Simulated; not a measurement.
# BP (F-43m): V_B, q = +1

One charge state (+1) of a vacancy in BP (F-43m), run in a cell of 54 host atoms with 1 B taken out.

Calculated with an electronic-structure code; plane-wave PAW DFT, r2SCAN; relaxation and single points of a defect supercell at fixed charge in a uniform background.

## 1. The starting structure

The cell holds 53 atoms: 26 B and 27 P. Cell: a = 9.767 Å, b = 9.767 Å, c = 9.767 Å, α = 60.0°, β = 60.0°, γ = 60.0°. It derives from BP (space group F-43m). Nearest the centre at fractional (0.667, 0.333, 0.667): P40 at 1.99 Å, P22 at 1.99 Å, P24 at 1.99 Å, P28 at 1.99 Å, B9 at 3.26 Å, B25 at 3.26 Å, B29 at 3.26 Å, B5 at 3.26 Å. The cell carries charge +1.

Known beforehand: the electronic dielectric constant, 9.31, and the static one, 9.42, computed on the host (DFPT, PBEsol, on the r2SCAN cell), and a cell off the functional's own equilibrium shifts the ionic part.

The relaxed host is scaled by +1.5 % along all axes; the dielectric constants are those of the unstrained host.

The cell's shortest repeat is 9.8 Å.

The total moment is held at 2 μB.

## 2. Geometry, r2SCAN

Each atom starts 0.05 Å or so off its site in a random direction: a symmetric start keeps its symmetry, and would miss off-centre moves and Jahn–Teller distortions. Forces are taken on a 2×2×2 shifted mesh. The cell holds 1 electron fewer than the neutral one, with a uniform background that keeps it neutral on the whole. The moment is locked at 2 μB to get this spin state; other moments, where tried, are runs of their own.

Contents of qp1_M2.relax/input.yaml:

```yaml
crystal:
  lattice:
    - [0.0, 6.90662457, 6.90662457]
    - [6.90662457, 0.0, 6.90662457]
    - [6.90662457, 6.90662457, 0.0]
  atoms:
    - { symbol: B, position: [0.0, 0.0, 0.0] }
    - { symbol: P, position: [0.25, 0.25, 0.25] }
    - { symbol: B, position: [0.0, 0.0, 0.33333333] }
    - { symbol: P, position: [0.25, 0.25, 0.58333333] }
    - { symbol: B, position: [0.0, 0.0, 0.66666667] }
    - { symbol: P, position: [0.25, 0.25, 0.91666667] }
    - { symbol: B, position: [0.0, 0.33333333, 0.0] }
    - { symbol: P, position: [0.25, 0.58333333, 0.25] }
    - { symbol: B, position: [0.0, 0.33333333, 0.33333333] }
    - { symbol: P, position: [0.25, 0.58333333, 0.58333333] }
    - { symbol: B, position: [0.0, 0.33333333, 0.66666667] }
    - { symbol: P, position: [0.25, 0.58333333, 0.91666667] }
    - { symbol: B, position: [0.0, 0.66666667, 0.0] }
    - { symbol: P, position: [0.25, 0.91666667, 0.25] }
    - { symbol: B, position: [0.0, 0.66666667, 0.33333333] }
    - { symbol: P, position: [0.25, 0.91666667, 0.58333333] }
    - { symbol: B, position: [0.0, 0.66666667, 0.66666667] }
    - { symbol: P, position: [0.25, 0.91666667, 0.91666667] }
    - { symbol: B, position: [0.33333333, 0.0, 0.0] }
    - { symbol: P, position: [0.58333333, 0.25, 0.25] }
    - { symbol: B, position: [0.33333333, 0.0, 0.33333333] }
    - { symbol: P, position: [0.58333333, 0.25, 0.58333333] }
    - { symbol: B, position: [0.33333333, 0.0, 0.66666667] }
    - { symbol: P, position: [0.58333333, 0.25, 0.91666667] }
    - { symbol: B, position: [0.33333333, 0.33333333, 0.0] }
    - { symbol: P, position: [0.58333333, 0.58333333, 0.25] }
    - { symbol: B, position: [0.33333333, 0.33333333, 0.33333333] }
    - { symbol: P, position: [0.58333333, 0.58333333, 0.58333333] }
    - { symbol: B, position: [0.33333333, 0.33333333, 0.66666667] }
    - { symbol: P, position: [0.58333333, 0.58333333, 0.91666667] }
    - { symbol: B, position: [0.33333333, 0.66666667, 0.0] }
    - { symbol: P, position: [0.58333333, 0.91666667, 0.25] }
    - { symbol: B, position: [0.33333333, 0.66666667, 0.33333333] }
    - { symbol: P, position: [0.58333333, 0.91666667, 0.58333333] }
    - { symbol: B, position: [0.33333333, 0.66666667, 0.66666667] }
    - { symbol: P, position: [0.58333333, 0.91666667, 0.91666667] }
    - { symbol: B, position: [0.66666667, 0.0, 0.0] }
    - { symbol: P, position: [0.91666667, 0.25, 0.25] }
    - { symbol: B, position: [0.66666667, 0.0, 0.33333333] }
    - { symbol: P, position: [0.91666667, 0.25, 0.58333333] }
    - { symbol: B, position: [0.66666667, 0.0, 0.66666667] }
    - { symbol: P, position: [0.91666667, 0.25, 0.91666667] }
    - { symbol: B, position: [0.66666667, 0.33333333, 0.0] }
    - { symbol: P, position: [0.91666667, 0.58333333, 0.25] }
    - { symbol: B, position: [0.66666667, 0.33333333, 0.33333333] }
    - { symbol: P, position: [0.91666667, 0.58333333, 0.58333333] }
    - { symbol: P, position: [0.91666667, 0.58333333, 0.91666667] }
    - { symbol: B, position: [0.66666667, 0.66666667, 0.0] }
    - { symbol: P, position: [0.91666667, 0.91666667, 0.25] }
    - { symbol: B, position: [0.66666667, 0.66666667, 0.33333333] }
    - { symbol: P, position: [0.91666667, 0.91666667, 0.58333333] }
    - { symbol: B, position: [0.66666667, 0.66666667, 0.66666667] }
    - { symbol: P, position: [0.91666667, 0.91666667, 0.91666667] }
  host:
    repeats: [3, 3, 3]
    atoms:
      - { symbol: B, position: [0.0, 0.0, 0.0] }
      - { symbol: P, position: [0.75, 0.75, 0.75] }
total_charge: 1
basis:
  ecutwfc: 500
  xc_grid: 2
hamiltonian:
  xc: r2scan
  pseudopotentials: { kind: paw, paw: { folder: soft_1 } }
kpoints:
  mp_grid: { grid: [2, 2, 2], shift: [0.5, 0.5, 0.5] }
magnetization:
  spin_polarized: true
  initial_magnetization: 2
  spin_locking: { lock_magnetization: hard }
scf:
  occupations: { method: fixed }
  max_iter: 100
output:
  forces: true
  charged_corrections:
    epsilon: 9.31
    static_epsilon: 9.42
    defect_position: [0.666667, 0.333333, 0.666667]
relax:
  f_tol: 0.02
  max_steps: 80
  random_displacement: { amplitude: 0.05, seed: 6620 }
checkpoint:
  write: "../qp1_M2.relax.run"
  compress: false
  write_wavefunctions: true
  write_every: 100000
```

Run with:

```console
$ dft run input.yaml --threads 4 --pin off --max-ram 7536MiB --backend cpu --events-out ev --progress --plain --runs-dir out
```

Numbers of over 12 decimals in the logs are rounded to 6 here.

The log of the run:

```text
[... repeated set-up lines and file paths are left out, and long positions are rounded to six places ...]
Warning: This run holds its total moment fixed (magnetization.spin_locking.lock_magnetization: hard) and mixes its density by anderson or broyden (scf.mixing.algorithm, typed or taken by auto). [...]
Engine: dft, aarch64-unknown-linux-gnu
Pseudopotentials: kind: paw
Pseudopotential: B, paw, valence charge 3, recommended cutoff 500 eV (meta_gga), soft_1/B.paw
Pseudopotential: P, paw, valence charge 5, recommended cutoff 500 eV (meta_gga), soft_1/P.paw
Functional definition: r2SCAN
  parameter k0 = 0.174
  parameter k1 = 0.065
  parameter a1 = 4.9479
  exchange = r2scan_x(k0 = k0, k1 = k1, a1 = a1)
  correlation = r2scan_c
Crystal: 53 atoms, lattice volume = 658.912 Å³
Basis set: ecut = 500 eV, 16625 PW (Γ), exchange–correlation on 144×144×144 points (8 copies of the dense FFT grid, shifted against one another)
Bands: 160, of which v1, the nominal top of the filled ones, is band 106 counted from 1 (105 counted from 0)
Symmetry: 1 space group operations
k-points: 4 of 8 (time reversal used)
Non-local potential: B, projectors of the file, l = 0: 2, l = 1: 2, l = 2: 1
Non-local potential: P, projectors of the file, l = 0: 2, l = 1: 2, l = 2: 1
PAW form: soft (Blöchl's): semilocal exchange-correlation on the pseudo side does not see the compensation charge
PAW frozen core: B, regenerated for the run's functional (the file was generated under x = pbe(κ = 0.804, μ = 0.219515), c = pbe(β = 0.066725))
PAW frozen core: P, regenerated for the run's functional (the file was generated under x = pbe(κ = 0.804, μ = 0.219515), c = pbe(β = 0.066725))
PAW one-centre angular grid: B, 302 points (default); XC on 223 of its mesh's 2233 points in the sphere
PAW one-centre angular grid: P, 302 points (default); XC on 160 Gauss nodes
Initial density: superposition of atomic densities (chi_scale 0.1, normalization cell)
Starting moments: Σ|m| = 2 μB on 53 of 53 sites
Initial wavefunctions: pseudopotential atomic-orbital guess
Functional: x = r2scan, c = r2scan; τ floored in thin density (d = 2e-4 eV/Å³)
SCF iter   1: F=—  HF=-24604.910447 eV  |F-HF|=—  |Δ(HF+E_count)|=         —  Δρ=4.01e-2 (↑3.88e-2 ↓4.01e-2)  dr2=4.60e1  dr2_τ=1.20e0  dr2_m=1.26e-1  M=2.000 μB ∫|m|=2.005 μB  β_m=1.20  ethr=3.10e-3  ⟨swp⟩=5.0  Hψ=4696  notcnv=0  defer=399
preconditioner: auto → Resta (q_TF=auto, 2.258 Å⁻¹)  ε∞=4.5  [insulator: Δε(μ)=0.117 eV  Ē_g=11.305 eV  n_scr=136 (ndim 8)  ℏωp=21.1 eV  f_vac=0.000  ε∞_Penn≈4.5]
spin=Collinear: Resta preconditioning applied to the charge; magnetization (m = ρ↑ − ρ↓) channel mixes plain (no charge-response kernel on spin).
SCF iter   2: F=—  HF=-24598.988938 eV  |F-HF|=—  |Δ(HF+E_count)|=    5.92e0  Δρ=2.71e-2 (↑2.69e-2 ↓2.71e-2)  dr2=2.00e1  dr2_τ=4.04e-2  dr2_m=2.80e-3  M=2.000 μB ∫|m|=2.100 μB  β_m=1.20  ethr=3.10e-3  ⟨swp⟩=2.6  Hψ=2002  notcnv=0  defer=411  κ⁻¹=1.0e0(r=1)
SCF iter   3: F=—  HF=-24596.250768 eV  |F-HF|=—  |Δ(HF+E_count)|=    2.74e0  Δρ=9.92e-3 (↑9.87e-3 ↓9.92e-3)  dr2=2.44e0  dr2_τ=8.76e-3  dr2_m=2.34e-3  M=2.000 μB ∫|m|=2.225 μB  β_m=1.20  ethr=3.10e-3  ⟨swp⟩=3.0  Hψ=1981  notcnv=0  defer=411  κ⁻¹=6.0e-2(r=2)
SCF iter   4: F=—  HF=-24596.199802 eV  |F-HF|=—  |Δ(HF+E_count)|=   5.10e-2  Δρ=5.43e-3 (↑5.38e-3 ↓5.43e-3)  dr2=8.47e-1  dr2_τ=2.38e-3  dr2_m=3.19e-4  M=2.000 μB ∫|m|=2.208 μB  β_m=1.20  ethr=1.15e-3  ⟨swp⟩=2.0  Hψ=921  notcnv=0  defer=412  κ⁻¹=1.1e-2(r=3)
SCF iter   5: F=—  HF=-24596.186739 eV  |F-HF|=—  |Δ(HF+E_count)|=   1.31e-2  Δρ=1.25e-3 (↑1.22e-3 ↓1.25e-3)  dr2=6.55e-2  dr2_τ=4.28e-4  dr2_m=5.44e-4  M=2.000 μB ∫|m|=2.151 μB  β_m=1.20  ethr=3.99e-4  ⟨swp⟩=3.9  Hψ=1926  notcnv=0  defer=415  κ⁻¹=3.2e-4(r=4)
SCF iter   6: F=—  HF=-24596.185967 eV  |F-HF|=—  |Δ(HF+E_count)|=   7.72e-4  Δρ=8.80e-4 (↑8.80e-4 ↓8.60e-4)  dr2=2.00e-2  dr2_τ=1.16e-4  dr2_m=2.99e-5  M=2.000 μB ∫|m|=2.168 μB  β_m=1.20  ethr=3.09e-5  ⟨swp⟩=3.4  Hψ=1318  notcnv=0  defer=416  κ⁻¹=3.1e-4(r=5)
SCF iter   7: F=—  HF=-24596.190201 eV  |F-HF|=—  |Δ(HF+E_count)|=   4.23e-3  Δρ=3.97e-4 (↑3.89e-4 ↓3.97e-4)  dr2=2.22e-3  dr2_τ=5.16e-5  dr2_m=1.61e-5  M=2.000 μB ∫|m|=2.171 μB  β_m=1.20  ethr=9.44e-6  ⟨swp⟩=3.0  Hψ=1925  notcnv=0  defer=416  κ⁻¹=3.1e-5(r=6)
SCF iter   8: F=—  HF=-24596.191027 eV  |F-HF|=—  |Δ(HF+E_count)|=   8.26e-4  Δρ=2.19e-4 (↑2.19e-4 ↓2.18e-4)  dr2=6.54e-4  dr2_τ=1.26e-5  dr2_m=3.20e-6  M=2.000 μB ∫|m|=2.167 μB  β_m=1.20  ethr=1.05e-6  ⟨swp⟩=2.5  Hψ=1888  notcnv=0  defer=416  κ⁻¹=1.3e-5(r=7)
SCF iter   9: F=—  HF=-24596.191507 eV  |F-HF|=—  |Δ(HF+E_count)|=   4.80e-4  Δρ=4.37e-5 (↑4.27e-5 ↓4.37e-5)  dr2=5.51e-5  dr2_τ=3.43e-7  dr2_m=8.70e-7  M=2.000 μB ∫|m|=2.166 μB  β_m=1.20  ethr=3.08e-7  ⟨swp⟩=3.0  Hψ=1749  notcnv=0  defer=416  κ⁻¹=1.5e-6(r=8)
SCF iter  10: F=—  HF=-24596.191521 eV  |F-HF|=—  |Δ(HF+E_count)|=   1.34e-5  Δρ=1.60e-5 (↑1.60e-5 ↓1.58e-5)  dr2=5.76e-6  dr2_τ=1.48e-7  dr2_m=1.20e-7  M=2.000 μB ∫|m|=2.166 μB  β_m=1.20  ethr=4.72e-9  ⟨swp⟩=3.4  Hψ=4351  notcnv=0  κ⁻¹=4.5e-7(r=8)
SCF iter  11: F=-24596.191519 eV  HF=-24596.191520 eV  |F-HF|=5.35e-7  |Δ(HF+E_count)|=   7.55e-7  Δρ=9.19e-6 (↑9.19e-6 ↓8.92e-6)  dr2=1.55e-6  dr2_τ=5.00e-8  dr2_m=1.27e-8  M=2.000 μB ∫|m|=2.166 μB  ethr=2.72e-9  ⟨swp⟩=4.0  Hψ=3082  notcnv=0
SCF 1 converged in 11 iterations: F = -24596.191519 eV  dr2 = 1.55e-6
  greatest PAW one-centre occupation: 0.794 electrons in one spin orbital (limit 2), on the P atom at site 21 (counted from 0), in its partial waves of l = 0
relax step   1: F+E_penalty+E_count = -24596.19151939 eV  Δ(F+E_penalty+E_count) = +0.000e0 eV  max|allowed force component| = 1.624e0 eV/Å  Δτ_max = 0.0000 Å  (11 SCF iters, dr2 threshold 1.00e-5 eV, accepted)
[... the SCF cycles and remarks between the steps are left out from here to the last step ...]
relax step   2: F+E_penalty+E_count = -24597.25941923 eV  Δ(F+E_penalty+E_count) = -1.068e0 eV  max|allowed force component| = 1.079e0 eV/Å  Δτ_max = 0.1451 Å  (7 SCF iters, dr2 threshold 1.00e-4 eV, accepted)
relax step   3: F+E_penalty+E_count = -24597.60614077 eV  Δ(F+E_penalty+E_count) = -3.467e-1 eV  max|allowed force component| = 1.065e-1 eV/Å  Δτ_max = 0.0619 Å  (6 SCF iters, dr2 threshold 7.28e-5 eV, accepted)
relax step   4: F+E_penalty+E_count = -24597.59614587 eV  Δ(F+E_penalty+E_count) = +9.995e-3 eV  max|allowed force component| = 2.111e-1 eV/Å  Δτ_max = 0.0282 Å  (8 SCF iters, dr2 threshold 7.09e-7 eV, rejected (line search))
[...]
SCF iter   4: F=—  HF=-24597.608944 eV  |F-HF|=—  |Δ(HF+E_count)|=   7.89e-6  Δρ=5.85e-5 (↑5.85e-5 ↓5.67e-5)  dr2=6.60e-5  dr2_τ=1.66e-7  dr2_m=4.04e-7  M=2.000 μB ∫|m|=2.177 μB  β_m=1.20  ethr=1.69e-7  ⟨swp⟩=2.9  Hψ=1726  notcnv=0  defer=414  κ⁻¹=1.5e-2(r=3)
SCF iter   5: F=—  HF=-24597.608745 eV  |F-HF|=—  |Δ(HF+E_count)|=   1.99e-4  Δρ=1.81e-5 (↑1.81e-5 ↓1.78e-5)  dr2=6.16e-6  dr2_τ=4.11e-8  dr2_m=1.32e-7  M=2.000 μB ∫|m|=2.177 μB  β_m=1.20  ethr=3.11e-8  ⟨swp⟩=2.1  Hψ=1593  notcnv=0  defer=414  κ⁻¹=1.8e-3(r=4)
SCF iter   6: F=—  HF=-24597.608747 eV  |F-HF|=—  |Δ(HF+E_count)|=   2.02e-6  Δρ=8.27e-6 (↑8.27e-6 ↓8.27e-6)  dr2=1.66e-6  dr2_τ=9.92e-9  dr2_m=2.11e-8  M=2.000 μB ∫|m|=2.177 μB  β_m=1.20  ethr=2.91e-9  ⟨swp⟩=2.1  Hψ=1580  notcnv=0  defer=414  κ⁻¹=6.1e-4(r=5)
SCF iter   7: F=—  HF=-24597.608747 eV  |F-HF|=—  |Δ(HF+E_count)|=   4.23e-7  Δρ=3.59e-6 (↑3.42e-6 ↓3.59e-6)  dr2=2.77e-7  dr2_τ=1.15e-9  dr2_m=4.45e-9  M=2.000 μB ∫|m|=2.177 μB  β_m=1.20  ethr=7.83e-10  ⟨swp⟩=2.0  Hψ=1614  notcnv=0  defer=414  κ⁻¹=4.2e-5(r=6)
SCF iter   8: F=—  HF=-24597.608747 eV  |F-HF|=—  |Δ(HF+E_count)|=   1.32e-7  Δρ=1.58e-6 (↑1.58e-6 ↓1.46e-6)  dr2=5.75e-8  dr2_τ=3.68e-10  dr2_m=8.74e-10  M=2.000 μB ∫|m|=2.177 μB  β_m=1.20  ethr=4.72e-11  ⟨swp⟩=5.0  Hψ=3800  notcnv=0  κ⁻¹=1.1e-5(r=7)
SCF iter   9: F=-24597.608747 eV  HF=-24597.608747 eV  |F-HF|=3.44e-9  |Δ(HF+E_count)|=   2.66e-8  Δρ=6.09e-7 (↑6.09e-7 ↓5.87e-7)  dr2=8.21e-9  dr2_τ=6.48e-11  dr2_m=2.98e-10  M=2.000 μB ∫|m|=2.177 μB  ethr=2.71e-11  ⟨swp⟩=4.0  Hψ=3164  notcnv=0
SCF 5 converged in 9 iterations: F = -24597.608747 eV  dr2 = 8.21e-9
relax step   5: F+E_penalty+E_count = -24597.60874743 eV  Δ(F+E_penalty+E_count) = -2.607e-3 eV  max|allowed force component| = 6.639e-3 eV/Å  Δτ_max = 0.0130 Å  (9 SCF iters, accepted)
NSCF: frozen V_eff on 4 k-points
the band table was solved once a step of the walk had ended and its energy, with any forces and stress, was formed, with the checks that follow a solve (8025 applications of the Hamiltonian). They found nothing against the state; [...]
iter 1 solved again at ethr=3.88e-12 eV; its pass at ethr=3.10e-3 eV (dr2=8.22e-9 eV) is discarded
SCF iter   1: F=—  HF=-24597.608747 eV  |F-HF|=—  |Δ(HF+E_count)|=         —  Δρ=6.09e-7 (↑6.09e-7 ↓5.86e-7)  dr2=8.21e-9  dr2_τ=6.48e-11  dr2_m=2.98e-10  M=2.000 μB ∫|m|=2.177 μB  β_m=1.20  ethr=3.88e-12  ⟨swp⟩=1.0  Hψ=3552  notcnv=0
SCF iter   2: F=-24597.608747 eV  HF=-24597.608747 eV  |F-HF|=2.08e-9  |Δ(HF+E_count)|=   2.84e-9  Δρ=4.39e-7 (↑4.39e-7 ↓4.27e-7)  dr2=4.75e-9  dr2_τ=2.07e-11  dr2_m=2.96e-11  M=2.000 μB ∫|m|=2.177 μB  ethr=3.87e-12  ⟨swp⟩=3.0  Hψ=2384  notcnv=0
SCF 6 converged in 2 iterations: F = -24597.608747 eV  dr2 = 4.75e-9
NSCF: frozen V_eff on 4 k-points
the band table was solved once a step of the walk had ended and its energy, with any forces and stress, was formed, with the checks that follow a solve (4916 applications of the Hamiltonian). They found nothing against the state; [...]
SCF converged after 2 iterations
Stability not checked: this state was not tested for a lower state beside it, because the mixer in use, unlike msr1, does not test its closes by its own steps (another_mixer; see scf.mixing.algorithm and scf.lower_state_search)
Magnetization: 2.0000 μB (107.0000 up, 105.0000 down)
Absolute magnetization: 2.1813 μB (∫|ρ↑−ρ↓|, with the PAW one-centre terms)
Spin contamination: 0.0378 ħ² per cell (⟨S²⟩ above its minimum at these occupations)
Per-site moments (μB) at R_I (Å): [(-3.6403773996433525e-5, 0.820320), (0.018673, 0.819346), (9.085138954475313e-5, 0.820590), [... 50 left out ...]
Free energy (F): -24597.608747 eV
Harris-Foulkes:  -24597.608747 eV  (|F-HF|=2.08e-9)
Internal energy: -24597.608747 eV  (E = F + TS)
E sigma→0 (E₀):  -24597.608747 eV
Fermi energy:    8.502773 (↑ 8.843293, ↓ 7.929300) eV
--- Per-component energies (eV) ---
  E_band       = 377.303795
  E_kinetic    = 3125.621654
  E_local      = -1822.809620  (includes V_loc(G=0)·N_el)
  E_nonlocal   = 1036.196773
  E_hartree    = 515.480196
  E_xc         = -2673.173471
  E_vxc        = -2851.708574  (∫ρ·V_xc dr)
  E_paw        = -17348.893973  (= ΣΔE_a)
  E_vpaw       = -270.566679  (= ΣTr[D̂ρ^β])
  E_aug_tail   = 0.000002  (compensation charges beyond the density's cutoff)
  E_vtau       = 129.609949  (kinetic-family band-sum trace: ∫τ·v_τ [+ j·A + Jᵃ·Aᵃ] dr)
  E_ewald      = -7427.098070
  E_core_change = -2.932238  (= ΣΔE_core)
  E_smearing   = -0.000000  (= −TS)
  E_closure    = 0.000000  (closes the sum)
  E_deformation_potential = 15.330635  (in the stress; not in F)
  Σ components = -24597.608747   (vs F -24597.608747, Δ=0.00e0)
--- Forces (eV/Å), atoms counted from 1 ---
  atom   1  B      0.00120857    -0.00085599    -0.00054639
  atom   2  P     -0.00233450     0.00477922     0.00102219
  [... 2 atoms left out ...]
  atom   5  B     -0.00420956     0.00337308     0.00283924
  [... 5 atoms left out ...]
  atom  11  B     -0.00119859    -0.00105150    -0.00058406
  [... 10 atoms left out ...]
  atom  22  P      0.00059789     0.00122889     0.00664790
  [... 1 atom left out ...]
  atom  24  P     -0.00146316     0.00252512     0.00179673
  atom  25  B     -0.00152678    -0.00388735     0.00158070
  [... 2 atoms left out ...]
  atom  28  P      0.00510545    -0.00390240    -0.00157769
  [... 8 atoms left out ...]
  atom  37  B     -0.00144609    -0.00005951     0.00049171
  [... 2 atoms left out ...]
  atom  40  P      0.00172789     0.00330925    -0.00488292
  [... 2 atoms left out ...]
  atom  43  B     -0.00041460    -0.00432159     0.00141977
  [... 8 atoms left out ...]
  atom  52  B      0.00183990    -0.00183382     0.00238465
  [... 1 atom left out ...]
  max |Σ_I F_I| component: 3.67e-3 eV/Å
--- Charged-cell corrections in eV (Makov–Payne, q = +1.000 e, ε = 9.420) ---
  F (periodic)     = -24597.608747  (uncorrected; the corrections below are reported, never added to it)
  E_corr1          = +0.253689  (monopole, q²α_M/2εL)
  F Makov-Payne    = -24597.355059  (F + E_corr1; no measured alignment; for a localised charge, not one spread in a band: unchecked)
  no potential alignment in this run, which stands beside a crystal: run the host's input off dft write-host-input, and read the two finished runs by dft place-levels (neither reads a slab, a wire or a sheet, whose cell leaves a vacuum)
--- Band table (eV; the first three rows and the last of 8) ---
  k-point 0 ↑: bands = ["-7.2825", "-6.3030", "-5.7126", "-5.7086", [... 152 left out ...] "14.5950", "14.6083", "14.6121", "14.9588"]
  k-point 1 ↑: bands = ["-6.9584", "-6.6217", "-6.2812", "-6.0125", [... 152 left out ...] "14.6537", "14.6586", "14.7093", "14.8959"]
  [... further k-points left out ...]
--- Relaxed structure (5 steps of the walk, 4 accepted, 0 SCFs on fresh bases) ---
  F+E_penalty+E_count = -24597.60874743 eV   max|allowed force component| = 6.639e-3 eV/Å
  atoms:
    - { symbol: B, position: [-5.862581524265139e-5, 4.854203757686462e-6, -0.000478] }
    - { symbol: P, position: [0.250973, 0.249278, 0.250035] }
    [... 2 atoms left out ...]
    - { symbol: B, position: [-0.002872, -0.000132, 0.667486] }
    [... 5 atoms left out ...]
    - { symbol: B, position: [-0.001204, 0.334040, 0.666916] }
    [... 10 atoms left out ...]
    - { symbol: P, position: [0.579630, 0.246192, 0.578866] }
    [... 1 atom left out ...]
    - { symbol: P, position: [0.578763, 0.245374, 0.930603] }
    - { symbol: B, position: [0.332375, 0.334136, -0.001750] }
    [... 2 atoms left out ...]
    - { symbol: P, position: [0.579332, 0.597852, 0.577762] }
    [... 8 atoms left out ...]
    - { symbol: B, position: [0.667434, -0.000942, -0.001706] }
    [... 2 atoms left out ...]
    - { symbol: P, position: [0.931447, 0.245870, 0.577696] }
    [... 2 atoms left out ...]
    - { symbol: B, position: [0.667105, 0.333740, -0.000950] }
    [... 8 atoms left out ...]
    - { symbol: B, position: [0.667362, 0.665465, 0.666908] }
    [... 1 atom left out ...]
```

Wall time 5.7 min (4 threads of Arm Neoverse V1, shared host); peak memory 3.6 GiB; 22 min of CPU time.

The steps of the relaxation:

| step | energy less that of the first step (eV) | largest force component (eV/Å) |
| --- | --- | --- |
| 1 | 0.0000 | 1.6241 |
| 2 | -1.0679 | 1.0791 |
| 3 | -1.4146 | 0.1065 |
| 4 | -1.4046 | 0.2111 |
| 5 | -1.4172 | 0.0066 |

Relaxation step 4 was tried and not accepted.

The atoms that moved most (Å, from the sites as typed, ahead of the random displacement, the mean shift of all atoms taken out):

| atom | dx | dy | dz | length |
| --- | --- | --- | --- | --- |
| P40 | -0.063 | 0.067 | 0.075 | 0.119 |
| P28 | 0.066 | -0.062 | 0.074 | 0.117 |
| P24 | 0.069 | 0.069 | -0.063 | 0.116 |
| P22 | -0.053 | -0.052 | -0.051 | 0.090 |
| B5 | 0.009 | -0.010 | -0.020 | 0.024 |
| B35 | -0.009 | 0.008 | -0.020 | 0.023 |
| B9 | 0.006 | -0.016 | -0.006 | 0.018 |
| B50 | -0.016 | 0.005 | -0.006 | 0.017 |

The largest force component ends at 0.0066 eV/Å, within the tolerance of 0.02 eV/Å. The energy fell by 1.42 eV, counted from the randomly displaced start.

The atoms nearest to the centre after the run:

| atom | distance (Å) |
| --- | --- |
| P22 | 2.089 |
| P24 | 2.105 |
| P28 | 2.110 |
| P40 | 2.112 |
| B5 | 3.243 |
| B35 | 3.243 |
| B52 | 3.249 |
| B11 | 3.249 |
| B9 | 3.250 |
| B50 | 3.251 |
| B43 | 3.251 |
| B25 | 3.252 |
| B37 | 3.252 |
| B29 | 3.263 |
| B41 | 3.264 |
| B45 | 3.266 |

(Continued in part 2 of 2.)

[Logs are printed without paths, hosts, clocks, repeated set-up lines and the standing remarks that a program may print on its own settings, such as how far it seeks lower states.]

[Hosts, paths, dates, database ids (printed as entryN), source tags and the programs' standing remarks are cut or masked in the printed files.]

[A defect's name tells the site on which it was built; relaxed atoms can leave that site.]

[For some hosts the program warned that the k-mesh of the response run may be too coarse for force constants and the static dielectric constant; such warnings are not shown here.]
